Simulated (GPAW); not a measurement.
## Cost against accuracy in the optics of GaN

Aim: to see which settings the spectrum of GaN depends on, and what each costs.

Method: DFT, PBE, plane-wave PAW (GPAW data sets), scalar-relativistic, RPA, optical limit, in GPAW 26.7.0.

Report form: the programs' logs are mostly left out.

**1. The structure**

The structure is cubic, space group F-43m (No. 216). Conventional cell: a = 4.507 Å, b = 4.507 Å, c = 4.507 Å, α = 90.00°, β = 90.00°, γ = 90.00°. Nearest to Ga lie 4 N at 1.95 Å. Nearest to N lie 4 Ga at 1.95 Å. Farther neighbours and most contacts between anions are not listed.

As a file:

```
Ga N
1.0
     0.00000    2.25350    2.25350
     2.25350    0.00000    2.25350
     2.25350    2.25350    0.00000
Ga N
1 1
Cartesian
  0.0000 0.0000 0.0000
  1.1268 1.1268 1.1268
```

**2. Bands for the response**

The response needs many more empty bands than the density does.

This step: DFT, PBE, plane-wave PAW (GPAW data sets), scalar-relativistic, bands at fixed density (GPAW 26.7.0).

Input file nscf.py:

```python
from ase.dft.bandgap import bandgap
from gpaw import GPAW, FermiDirac

calc = GPAW('gs.gpw').fixed_density(kpts={'size': (16, 16, 16), 'gamma': True}, nbands=26, convergence={'bands': 20},
                                    occupations=FermiDirac(0.001), txt='nscf.txt')
print('gap (eV)', bandgap(calc, output=None)[0])
print('direct gap (eV)', bandgap(calc, direct=True, output=None)[0])
print('top band over the Fermi level (eV)', min(calc.get_eigenvalues(kpt=k)[19] for k in range(len(calc.get_ibz_k_points()))) - calc.get_fermi_level())
calc.write('full.gpw', mode='all')
```

Command:

```bash
> OMP_NUM_THREADS=1 python nscf.py
```

The job ended after 30 s (1 thread of Arm Neoverse V2, shared host; peak memory 0.19 GiB).

Read-outs, printed or worked out from the files:

```
gap on the k-mesh      : 1.764 eV
direct gap on the mesh : 1.764 eV
```

**3. Dielectric function, RPA**

Local fields let the induced charge screen the field inside the cell, which as a rule lowers ε, most along directions where the density is uneven.

This step: DFT, PBE, plane-wave PAW (GPAW data sets), scalar-relativistic, RPA, optical limit (GPAW 26.7.0).

Input file df.py:

```python
from gpaw.response.df import DielectricFunction

df = DielectricFunction('full.gpw', frequencies={'type': 'nonlinear', 'domega0': 0.03, 'omega2': 8},
                        ecut=70,
                        eta=0.12,
                        nbands=20,
                        txt='df.txt')
for direction in ['x']:
    df.get_dielectric_function(xc='RPA', direction=direction, filename=f'df_{direction}.csv')
```

Command:

```bash
> OMP_NUM_THREADS=1 python df.py
```

Elapsed: 5 s, on 1 thread; peak memory 0.21 GiB.

Read-outs, printed or worked out from the files:

```
electronic dielectric constant ε∞, mean over x, y and z (by symmetry where fewer were run) : 5.649
main peak of Im epsilon, first axis                                                        : 7.325 eV
```

Values under the direct gap are tails of Lorentzian lines. Table of Im ε, E ∥ x by photon energy; read off at these points:

```tsv
photon energy (eV)	Im ε, E ∥ x
0.000	0
0.250	0.0106
0.500	0.0222
0.750	0.0361
1.000	0.0552
1.250	0.0876
1.500	0.174
1.750	0.586
2.000	0.489
2.250	1.57
2.500	1.22
2.750	1.37
3.000	1.67
3.139	2.31
3.250	1.97
3.500	1.51
3.750	1.79
4.000	2.30
4.250	2.03
4.500	2.39
4.750	2.31
5.000	2.81
5.250	3.48
5.500	3.54
5.750	4.95
6.000	5.73
6.250	5.80
6.500	7.71
6.548	7.90
6.750	7.12
7.000	6.95
7.250	8.05
7.323	8.21
7.500	8.19
7.750	6.00
8.000	5.17
8.250	4.15
8.500	3.58
8.750	3.51
9.000	4.87
9.218	5.85
9.250	5.80
9.500	5.63
9.750	5.57
10.000	5.14
10.250	4.13
10.500	4.20
10.750	3.92
11.000	3.85
11.250	4.14
11.500	5.09
11.750	5.69
11.788	5.76
12.000	5.39
12.250	4.18
12.500	4.28
12.750	4.03
13.000	2.77
13.250	2.42
13.500	2.55
13.750	2.39
```

**4. Scissors of 0.25 eV**

The gap is opened by hand; the transitions move up and the static response falls.

df.py, as its differences from that of step 3:

```diff
@@ -6,2 +6,3 @@
                         nbands=20,
+                        eshift=0.25,
                         txt='df.txt')
```

Command:

```bash
> OMP_NUM_THREADS=1 python df.py
```

The job ended after 5 s (1 thread; peak memory 0.21 GiB).

Read-outs, printed or worked out from the files:

- electronic dielectric constant ε∞, mean over x, y and z (by symmetry where fewer were run): 5.470
- main peak of Im epsilon, first axis: 7.726 eV

The Im ε has structure finer than the step of the table below, so its rows give means over 0.5 eV, whole bins alone (the curve runs from 0 to 14.0 eV). Peaks (eV: height): base run 6.55: 7.90, 7.32: 8.21, 9.22: 5.85, 11.79: 5.76; scissors of 0.25 eV 7.73: 8.22, 9.42: 5.87, 12.10: 5.78.

The runs together. Im ε against photon energy; means over each step:

```tsv
photon energy (eV)	base run	scissors of 0.25 eV
0.5	0.0225	0.0179
1.0	0.0573	0.0421
1.5	0.234	0.0999
2.0	0.734	0.431
2.5	1.26	1.15
3.0	1.74	1.29
3.5	1.50	1.81
4.0	2.18	1.84
4.5	2.22	2.11
5.0	2.85	2.44
5.5	3.74	3.38
6.0	5.57	4.74
6.5	7.06	6.08
7.0	7.25	7.37
7.5	7.65	7.76
8.0	5.25	6.37
8.5	3.62	4.36
9.0	4.81	3.76
9.5	5.60	5.63
10.0	5.03	5.51
10.5	4.11	4.33
11.0	3.90	3.98
11.5	5.01	4.31
12.0	5.20	5.51
12.5	4.17	4.45
13.0	2.99	3.83
13.5	2.51	2.51
```

ε∞ goes from 5.65 to 5.47 and the main peak goes from 7.33 to 7.73 eV, at about the same cost with the bands' step included (this step alone took 5 s, against 5 s).

**5. Scissors of 0.5 eV**

df.py, as its differences from that of step 4:

```diff
@@ -6,3 +6,3 @@
                         nbands=20,
-                        eshift=0.25,
+                        eshift=0.5,
                         txt='df.txt')
```

Command:

```bash
> OMP_NUM_THREADS=1 python df.py
```

It took 5.1 s on 1 thread; peak memory 0.21 GiB.

This step gave:

```
electronic dielectric constant ε∞, mean over x, y and z (by symmetry where fewer were run) : 5.308
main peak of Im epsilon, first axis                                                        : 7.971 eV
```

The Im ε has structure finer than the step of the table below, so its rows give means over 0.5 eV, whole bins alone (the curve runs from 0 to 14.0 eV). Peaks (eV: height): base run 6.55: 7.90, 7.32: 8.21, 9.22: 5.85, 11.79: 5.76; scissors of 0.5 eV 7.97: 8.22, 9.68: 5.89, 12.34: 5.80.

The runs together. Table of Im ε by photon energy; means over each step:

```tsv
photon energy (eV)	base run	scissors of 0.5 eV
0.5	0.0225	0.0147
1.0	0.0573	0.0331
1.5	0.234	0.0653
2.0	0.734	0.240
2.5	1.26	0.740
3.0	1.74	1.26
3.5	1.50	1.75
4.0	2.18	1.50
4.5	2.22	2.18
5.0	2.85	2.22
5.5	3.74	2.85
6.0	5.57	3.75
6.5	7.06	5.58
7.0	7.25	7.07
7.5	7.65	7.26
8.0	5.25	7.66
8.5	3.62	5.26
9.0	4.81	3.63
9.5	5.60	4.82
10.0	5.03	5.60
10.5	4.11	5.03
11.0	3.90	4.11
11.5	5.01	3.92
12.0	5.20	5.01
12.5	4.17	5.21
13.0	2.99	4.18
13.5	2.51	3.00
```

ε∞ goes from 5.65 to 5.31 and the main peak goes from 7.33 to 7.97 eV, at about the same cost with the bands' step included (this step alone took 5.1 s, against 5 s).

**6. Scissors of 0.75 eV**

A scissors shift moves all empty bands up rigidly, as a cheap stand-in for the quasiparticle correction.

df.py, as its differences from that of step 5:

```diff
@@ -6,3 +6,3 @@
                         nbands=20,
-                        eshift=0.5,
+                        eshift=0.75,
                         txt='df.txt')
```

Command:

```bash
> OMP_NUM_THREADS=1 python df.py
```

The job ended after 5 s (1 thread; peak memory 0.21 GiB).

Numbers from this step:

| Item | Value |
| --- | --- |
| electronic dielectric constant ε∞, mean over x, y and z (by symmetry where fewer were run) | 5.162 |
| main peak of Im epsilon, first axis | 8.089 eV |

The Im ε has structure finer than the step of the table below, so its rows give means over 0.5 eV, whole bins alone (the curve runs from 0 to 14.0 eV). Peaks (eV: height): base run 6.55: 7.90, 7.32: 8.21, 9.22: 5.85, 11.79: 5.76; scissors of 0.75 eV 8.09: 8.24, 9.96: 5.87, 12.59: 5.80.

The runs together. Table of Im ε by photon energy; means over each step:

```tsv
photon energy (eV)	base run	scissors of 0.75 eV
0.5	0.0225	0.0123
1.0	0.0573	0.0270
1.5	0.234	0.0492
2.0	0.734	0.105
2.5	1.26	0.435
3.0	1.74	1.15
3.5	1.50	1.30
4.0	2.18	1.82
4.5	2.22	1.84
5.0	2.85	2.11
5.5	3.74	2.45
6.0	5.57	3.38
6.5	7.06	4.75
7.0	7.25	6.09
7.5	7.65	7.37
8.0	5.25	7.78
8.5	3.62	6.37
9.0	4.81	4.36
9.5	5.60	3.76
10.0	5.03	5.64
10.5	4.11	5.52
11.0	3.90	4.34
11.5	5.01	3.99
12.0	5.20	4.31
12.5	4.17	5.52
13.0	2.99	4.46
13.5	2.51	3.83
```

ε∞ goes from 5.65 to 5.16 and the main peak goes from 7.33 to 8.09 eV, at about the same cost with the bands' step included (this step alone took 5 s, against 5 s).

**7. Scissors of 1 eV**

df.py, as its differences from that of step 6:

```diff
@@ -6,3 +6,3 @@
                         nbands=20,
-                        eshift=0.75,
+                        eshift=1,
                         txt='df.txt')
```

Command:

```bash
> OMP_NUM_THREADS=1 python df.py
```

It took 5 s on 1 thread; peak memory 0.21 GiB.

Numbers from this step:

* electronic dielectric constant ε∞, mean over x, y and z (by symmetry where fewer were run): 5.026
* main peak of Im epsilon, first axis: 8.335 eV

The runs together. Im ε against photon energy; read off at these points:

```tsv
photon energy (eV)	base run	scissors of 1 eV
0.000	0	0
0.250	0.0106	0.00513
0.500	0.0222	0.0104
0.750	0.0361	0.0161
1.000	0.0552	0.0225
1.250	0.0876	0.0298
1.500	0.174	0.0389
1.750	0.586	0.0508
2.000	0.489	0.0682
2.250	1.57	0.0993
2.500	1.22	0.185
2.750	1.37	0.591
3.000	1.67	0.503
3.139	2.31	0.984
3.250	1.97	1.55
3.500	1.51	1.23
3.750	1.79	1.37
4.000	2.30	1.68
4.250	2.03	1.98
4.500	2.39	1.51
4.750	2.31	1.79
5.000	2.81	2.31
5.250	3.48	2.04
5.500	3.54	2.40
5.750	4.95	2.33
6.000	5.73	2.81
6.250	5.80	3.48
6.500	7.71	3.56
6.548	7.90	3.45
6.750	7.12	4.96
7.000	6.95	5.77
7.250	8.05	5.79
7.323	8.21	5.97
7.500	8.19	7.73
7.750	6.00	7.16
8.000	5.17	6.98
8.250	4.15	8.06
8.330	3.73	8.25
8.500	3.58	8.20
8.750	3.51	6.02
9.000	4.87	5.19
9.218	5.85	4.45
9.250	5.80	4.19
9.500	5.63	3.60
9.750	5.57	3.52
10.000	5.14	4.88
10.165	4.35	5.87
10.250	4.13	5.81
10.500	4.20	5.64
10.750	3.92	5.58
11.000	3.85	5.14
11.250	4.14	4.13
11.500	5.09	4.22
11.750	5.69	3.93
11.788	5.76	3.89
12.000	5.39	3.86
12.250	4.18	4.15
12.500	4.28	5.10
12.750	4.03	5.72
13.000	2.77	5.40
13.250	2.42	4.21
13.500	2.55	4.28
13.750	2.39	4.05
```

ε∞ goes from 5.65 to 5.03 and the main peak goes from 7.33 to 8.34 eV, at about the same cost with the bands' step included (this step alone took 5 s, against 5 s).

The most distinct maxima of the Im ε (base run) lie at 6.55, 7.32, 9.22 and 11.79 eV, the highest at 7.32 eV. 

**8. Scissors of 1.5 eV**

df.py, as its differences from that of step 7:

```diff
@@ -6,3 +6,3 @@
                         nbands=20,
-                        eshift=1,
+                        eshift=1.5,
                         txt='df.txt')
```

Command:

```bash
> OMP_NUM_THREADS=1 python df.py
```

The job ended after 5.1 s (1 thread; peak memory 0.21 GiB).

Numbers from this step:

| Quantity | Value |
| --- | --- |
| electronic dielectric constant ε∞, mean over x, y and z (by symmetry where fewer were run) | 4.785 |
| main peak of Im epsilon, first axis | 8.837 eV |

The Im ε has structure finer than the step of the table below, so its rows give means over 0.5 eV, whole bins alone (the curve runs from 0 to 14.0 eV). Peaks (eV: height): base run 6.55: 7.90, 7.32: 8.21, 9.22: 5.85, 11.79: 5.76; scissors of 1.5 eV 8.83: 8.26, 10.66: 5.86, 13.34: 5.81.

The runs together. Im ε against photon energy; means over each step:

```tsv
photon energy (eV)	base run	scissors of 1.5 eV
0.5	0.0225	0.00795
1.0	0.0573	0.0168
1.5	0.234	0.0277
2.0	0.734	0.0435
2.5	1.26	0.0739
3.0	1.74	0.248
3.5	1.50	0.747
4.0	2.18	1.27
4.5	2.22	1.75
5.0	2.85	1.51
5.5	3.74	2.18
6.0	5.57	2.23
6.5	7.06	2.86
7.0	7.25	3.75
7.5	7.65	5.59
8.0	5.25	7.08
8.5	3.62	7.27
9.0	4.81	7.68
9.5	5.60	5.28
10.0	5.03	3.64
10.5	4.11	4.82
11.0	3.90	5.62
11.5	5.01	5.04
12.0	5.20	4.12
12.5	4.17	3.92
13.0	2.99	5.02
13.5	2.51	5.23
```

ε∞ goes from 5.65 to 4.78 and the main peak goes from 7.33 to 8.84 eV, at about the same cost with the bands' step included (this step alone took 5.1 s, against 5 s).

**9. Cost and result**

Times include the step that made the bands; memory is that of the last step alone.

Times are for 1 thread of Arm Neoverse V2, shared host. The runs compared:

```tsv
no.	run	electronic dielectric constant ε∞, mean over x, y and z (by symmetry where fewer were run)	main peak of Im epsilon, first axis (eV)	time	memory (GiB)
1	dielectric function, RPA	5.649	7.325	35 s	0.21
2	scissors of 0.25 eV	5.470	7.726	35 s	0.21
3	scissors of 0.5 eV	5.308	7.971	36 s	0.21
4	scissors of 0.75 eV	5.162	8.089	35 s	0.21
5	scissors of 1 eV	5.026	8.335	35 s	0.21
6	scissors of 1.5 eV	4.785	8.837	35 s	0.21
```

**10. Outcome**

```
electronic dielectric constant ε∞, mean over x, y and z (by symmetry where fewer were run) (RPA) : 5.65
main peak of Im epsilon, first axis                                                              : 7.33 eV
```

ε∞ moves most in “scissors of 1.5 eV” (-15 %), “scissors of 1 eV” (-11 %) and “scissors of 0.75 eV” (-9 %). On the mesh the gap is 1.76 eV and the least direct gap 1.76 eV. Across the runs of step 9 the electronic dielectric constant ε∞, mean over x, y and z (by symmetry where fewer were run) runs from 4.78 (scissors of 1.5 eV) to 5.65 (dielectric function, RPA). Excitons and phonon-assisted transitions are missing; PBE gaps are as a rule too small, which pulls the onset down and ε∞ up. The sum runs over mesh points, so small or evenly spaced maxima can still be ripples of the mesh.

[Machine, clock and banner lines and Python warnings are left out of the logs.]

[Logs are printed without paths, hosts, clocks, repeated set-up lines and the standing remarks that a program may print on its own settings, such as how far it seeks lower states.]

[Hosts, paths, dates, database ids (printed as entryN), source tags and the programs' standing remarks are cut or masked in the printed files.]
